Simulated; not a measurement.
# Mo (bcc) as a reference phase

Aim: the relaxed structure and energy per atom of Mo (bcc), a reference for formation energies.

Main program and level: unnamed code; plane-wave PAW DFT, PBEsol; relaxation of a reference phase for chemical potentials; PAW set soft_1.

## Step 1: Starting point

Symmetry: Im-3m, No. 229, cubic system. Conventional cell: a = 3.147 Å, b = 3.147 Å, c = 3.147 Å, α = 90.00°, β = 90.00°, γ = 90.00°. Nearest to Mo lie 8 Mo at 2.73 Å.

## Step 2: Reference phase

Lattice and positions are set free, within the symmetry that the program keeps.

pbesol/input.yaml

```yaml
crystal:
  lattice:
    - [-1.57365, 1.57365, 1.57365]
    - [1.57365, -1.57365, 1.57365]
    - [1.57365, 1.57365, -1.57365]
  atoms:
    - { symbol: Mo, position: [0.0, 0.0, 0.0] }
basis:
  ecutwfc: 420
  xc_grid: 2
hamiltonian:
  xc: pbesol
  pseudopotentials: { kind: paw, paw: { folder: soft_1 }, xc_functional: pbe }
kpoints:
  mp_grid: { grid: [17, 17, 17] }
scf:
  occupations: { method: fermi_dirac, width: 0.05 }
  max_iter: 150
output:
  forces: true
  stress: true
relax:
  f_tol: 0.01
  max_steps: 60
  cell: {}
checkpoint:
  write: "../pbesol.run"
  compress: false
  write_wavefunctions: false
  write_every: 100000
```

Started as:

```bash
dft run input.yaml --threads 2 --pin off --max-ram 7536MiB --backend cpu --events-out ev --progress --plain --runs-dir out
```

Numbers of over 12 decimals in the logs are rounded to 6 here.

The log of the run:

```text
[... repeated set-up lines and file paths are left out, and long positions are rounded to six places ...]
Engine: dft, aarch64-unknown-linux-gnu
Pseudopotentials: kind: paw
Pseudopotential: Mo, paw, valence charge 14, recommended cutoff 420 eV (normal), soft_1/Mo.paw
Functional definition: PBEsol
  exchange = pbesol_x
  correlation = pbesol_c
Crystal: 1 atoms, lattice volume = 15.588 Å³
Basis set: ecut = 420 eV, 321 PW (Γ), exchange–correlation on 40×40×40 points (8 copies of the dense FFT grid, shifted against one another)
Bands: 11, of which v1, the nominal top of the filled ones, is band 7 counted from 1 (6 counted from 0)
Symmetry: 48 space group operations
Space group: Im-3m (ITA 229), of the structure as read, at distance tolerance 2.5e-5 Å
k-points: 165 of 4913
Non-local potential: Mo, projectors of the file, l = 0: 3, l = 1: 2, l = 2: 2, l = 3: 1
PAW form: soft (Blöchl's): semilocal exchange-correlation on the pseudo side does not see the compensation charge
PAW frozen core: Mo, regenerated for the run's functional, and the local potential with it (the file was generated under x = pbe(κ = 0.804, μ = 0.219515), c = pbe(β = 0.066725))
PAW one-centre angular grid: Mo, 590 points (default); XC on 64 Gauss nodes
Initial density: superposition of atomic densities (chi_scale 0.1, normalization cell)
Initial wavefunctions: pseudopotential atomic-orbital guess
Functional: x = pbesol(κ = 0.804, μ = 0.123457), c = pbesol(β = 0.046)
SCF iter   1: F=—  HF=-4898.229014 eV  |F-HF|=—  |Δ(HF+E_count)|=         —  Δρ=1.10e-1  dr2=1.90e0  ethr=3.10e-3  ⟨swp⟩=5.1  Hψ=10382  notcnv=0
preconditioner: auto → none  [metal: Δε(μ)=0.005 eV  Ē_g=8.701 eV  σ=0.050 eV  W_gap=0.02  n_scr=0 (ndim 8)  ℏωp=23.0 eV  f_vac=0.000  D(μ)=0.47/eV (n_scr^D=0)]
SCF iter   2: F=—  HF=-4897.516161 eV  |F-HF|=—  |Δ(HF+E_count)|=   7.13e-1  Δρ=3.25e-2  dr2=5.62e-2  ethr=3.10e-3  ⟨swp⟩=2.0  Hψ=4808  notcnv=0  defer=8
SCF iter   3: F=—  HF=-4897.504893 eV  |F-HF|=—  |Δ(HF+E_count)|=   1.13e-2  Δρ=1.34e-2  dr2=9.24e-3  ethr=4.01e-4  ⟨swp⟩=1.0  Hψ=1919  notcnv=0  defer=8
SCF iter   4: F=—  HF=-4897.503048 eV  |F-HF|=—  |Δ(HF+E_count)|=   1.85e-3  Δρ=4.10e-4  dr2=6.49e-6  ethr=6.60e-5  ⟨swp⟩=1.0  Hψ=1835  notcnv=0  defer=8
SCF iter   5: F=—  HF=-4897.503086 eV  |F-HF|=—  |Δ(HF+E_count)|=   3.83e-5  Δρ=1.20e-4  dr2=4.66e-7  ethr=7.14e-10  ⟨swp⟩=5.0  Hψ=6529  notcnv=0
SCF iter   6: F=-4897.503086 eV  HF=-4897.503086 eV  |F-HF|=2.45e-8  |Δ(HF+E_count)|=   1.30e-7  Δρ=3.15e-5  dr2=4.17e-8  ethr=7.14e-10  ⟨swp⟩=4.0  Hψ=5934  notcnv=0
SCF 1 converged in 6 iterations: F = -4897.503086 eV  dr2 = 4.17e-8
  greatest PAW one-centre occupation: 0.999 electrons in one spin orbital (limit 2), on the Mo atom at site 0 (counted from 0), in its partial waves of l = 0
relax step   1: F+E_penalty+E_count = -4897.50308577 eV  Δ(F+E_penalty+E_count) = +0.000e0 eV  max|allowed force component| = 0.000e0 eV/Å  Δτ_max = 0.0000 Å  P = -4.411 GPa  Ω = 15.588 Å³  (6 SCF iters, dr2 threshold 1.00e-7 eV, accepted)
[... the SCF cycles and remarks between the steps are left out from here to the last step ...]
relax step   2: F+E_penalty+E_count = -4897.49209120 eV  Δ(F+E_penalty+E_count) = +1.099e-2 eV  max|allowed force component| = 0.000e0 eV/Å  Δτ_max = 0.0000 Å  P = +9.788 GPa  Ω = 14.844 Å³  energy of the carried Pulay correction = +1.073e-4 eV  (5 SCF iters, dr2 threshold 1.00e-7 eV, rejected (line search))
relax step   3: F+E_penalty+E_count = -4897.50662470 eV  Δ(F+E_penalty+E_count) = -3.539e-3 eV  max|allowed force component| = 0.000e0 eV/Å  Δτ_max = 0.0000 Å  P = -0.234 GPa  Ω = 15.349 Å³  energy of the carried Pulay correction = +3.390e-5 eV  (7 SCF iters, accepted)
relax step   4: F+E_penalty+E_count = -4897.50663592 eV  Δ(F+E_penalty+E_count) = -1.123e-5 eV  max|allowed force component| = 0.000e0 eV/Å  Δτ_max = 0.0000 Å  P = +0.007 GPa  Ω = 15.336 Å³  energy of the carried Pulay correction = +3.578e-5 eV  (2 SCF iters, dr2 threshold 1.00e-7 eV, accepted)
Initial wavefunctions: pseudopotential atomic-orbital guess (no wavefunctions were taken with the density)
iter 1 solved again at ethr=1.33e-8 eV; its pass at ethr=3.10e-3 eV (dr2=1.86e-6 eV) is discarded
SCF iter   1: F=—  HF=-4897.506598 eV  |F-HF|=—  |Δ(HF+E_count)|=         —  Δρ=3.21e-5  dr2=5.36e-8  ethr=1.33e-8  ⟨swp⟩=3.2  Hψ=16075  notcnv=0
SCF iter   2: F=—  HF=-4897.506598 eV  |F-HF|=—  |Δ(HF+E_count)|=   1.23e-8  Δρ=1.39e-5  dr2=1.01e-8  ethr=3.83e-10  ⟨swp⟩=1.1  Hψ=1856  notcnv=0
SCF iter   3: F=—  HF=-4897.506598 eV  |F-HF|=—  |Δ(HF+E_count)|=   1.17e-9  Δρ=1.15e-6  dr2=1.53e-10  ethr=7.24e-11  ⟨swp⟩=2.0  Hψ=2865  notcnv=0
SCF iter   4: F=-4897.506598 eV  HF=-4897.506598 eV  |F-HF|=5.46e-12  |Δ(HF+E_count)|=  1.91e-11  Δρ=3.53e-7  dr2=4.44e-12  ethr=1.00e-12  ⟨swp⟩=5.0  Hψ=6538  notcnv=0
SCF 5 converged in 4 iterations: F = -4897.506598 eV  dr2 = 4.44e-12
relax step   5: F+E_penalty+E_count = -4897.50659809 eV  Δ(F+E_penalty+E_count) = +3.783e-5 eV  max|allowed force component| = 0.000e0 eV/Å  Δτ_max = 0.0000 Å  P = +0.008 GPa  Ω = 15.336 Å³  stress off target by 8.30e-3 GPa  SCF on the basis re-selected at this cell (its energy is not comparable with the rows above)  (4 SCF iters)
basis re-selected at this cell: Δ(F+E_penalty+E_count) = +3.783e-5 eV, ΔP = +0.001 GPa vs the last step (what re-selecting the basis moved, of the pressure what is left beyond the Pulay correction that the steps carried, after the strain that the cell walked [...]
SCF converged after 4 iterations
Free energy (F): -4897.506598 eV
Harris-Foulkes:  -4897.506598 eV  (|F-HF|=5.46e-12)
Internal energy: -4897.502736 eV  (E = F + TS)
E sigma→0 (E₀):  -4897.504667 eV
Entropy (-TS):   -0.003862 eV (-3.862 meV/atom)
Fermi energy:    21.459572 eV
--- Per-component energies (eV) ---
  E_band       = -50.418695
  E_kinetic    = 422.978675
  E_local      = -757.502064  (includes V_loc(G=0)·N_el)
  E_nonlocal   = 149.887335
  E_hartree    = 257.421957
  E_xc         = -175.581313
  E_vxc        = -219.703934  (∫ρ·V_xc dr)
  E_paw        = -3154.288075  (= ΣΔE_a)
  E_vpaw       = -160.922664  (= ΣTr[D̂ρ^β])
  E_aug_tail   = 0.000049  (compensation charges beyond the density's cutoff)
  E_ewald      = -1640.628600
  E_core_change = 0.209300  (= ΣΔE_core)
  E_smearing   = -0.003862  (= −TS)
  E_closure    = 0.000000  (closes the sum)
  Σ components = -4897.506598   (vs F -4897.506598, Δ=0.00e0)
--- Forces (eV/Å), atoms counted from 1 ---
  atom   1  Mo    -0.00000000     0.00000000    -0.00000000
  max |Σ_I F_I| component: 3.03e-32 eV/Å
--- Stress (GPa, compression-positive) ---
        0.008296       0.000000       0.000000
       -0.000000       0.008296       0.000000
        0.000000       0.000000       0.008296
  P = ⅓ Tr σ = 0.0083 GPa (0.083 kbar)
--- Relaxed structure (4 steps of the walk, 3 accepted, 1 SCFs on fresh bases) ---
  F+E_penalty+E_count = -4897.50659809 eV   max|allowed force component| = 0.000e0 eV/Å   (the final SCF, on the basis selected at the relaxed cell)
  cell:  # Å, volume = 15.3357 Å³
    - [-1.565120, 1.565120, 1.565120]
    - [1.565120, -1.565120, 1.565120]
    - [1.565120, 1.565120, -1.565120]
  atoms:
    - { symbol: Mo, position: [0.0, 0.0, 0.0] }
```

It took 4.8 s on 2 threads of Arm Neoverse V2, shared host; peak memory 0.29 GiB.

The steps of the relaxation:

| step | energy less that of the first step (eV) | largest force component (eV/Å) | pressure (GPa) | volume (Å³) |
| --- | --- | --- | --- | --- |
| 1 | 0.0000 | 0.0000 | -4.41 | 15.59 |
| 2 | 0.0110 | 0.0000 | 9.79 | 14.84 |
| 3 | -0.0035 | 0.0000 | -0.23 | 15.35 |
| 4 | -0.0036 | 0.0000 | 0.01 | 15.34 |
| 5* | -0.0035 | 0.0000 | 0.01 | 15.34 |

Relaxation steps marked * repeat the geometry before them on a plane-wave basis chosen anew for their cell, so energy and pressure can jump there. Relaxation step 2 was tried and not accepted.

| conventional cell, symmetrised | before | after | change |
| --- | --- | --- | --- |
| a (Å) | 3.147 | 3.130 | -0.5 % |
| b (Å) | 3.147 | 3.130 | -0.5 % |
| c (Å) | 3.147 | 3.130 | -0.5 % |
| volume (Å³/atom) | 15.59 | 15.34 | -1.6 % |

The relaxed structure:

```xyz
1
Lattice="-1.5651 1.5651 1.5651 1.5651 -1.5651 1.5651 1.5651 1.5651 -1.5651" Properties=species:S:1:pos:R:3 pbc="T T T"
Mo    0.0000    0.0000    0.0000
```

This step gave:

```yaml
energy_per_atom_on_the_program_s_zero: -4897.5047 eV
```

The relaxation ends with a pressure of 0.01 GPa.

## Step 3: Outcome

```json
{
  "volume per atom, start and end": "15.59 and 15.34 Å³",
  "cell vectors at the end, lengths": "2.711, 2.711, 2.711 Å"
}
```

In words: The cell shrank by 1.6 % in volume. The energy per atom is on the program's own zero and has a meaning only in differences between runs alike.

[Logs are printed without paths, hosts, clocks, repeated set-up lines and the standing remarks that a program may print on its own settings, such as how far it seeks lower states.]

[Elemental Th, Pa, Ac and Ra were run at their measured lattice, without relaxation.]

[Hosts, paths, dates, database ids (printed as entryN), source tags and the programs' standing remarks are cut or masked in the printed files.]
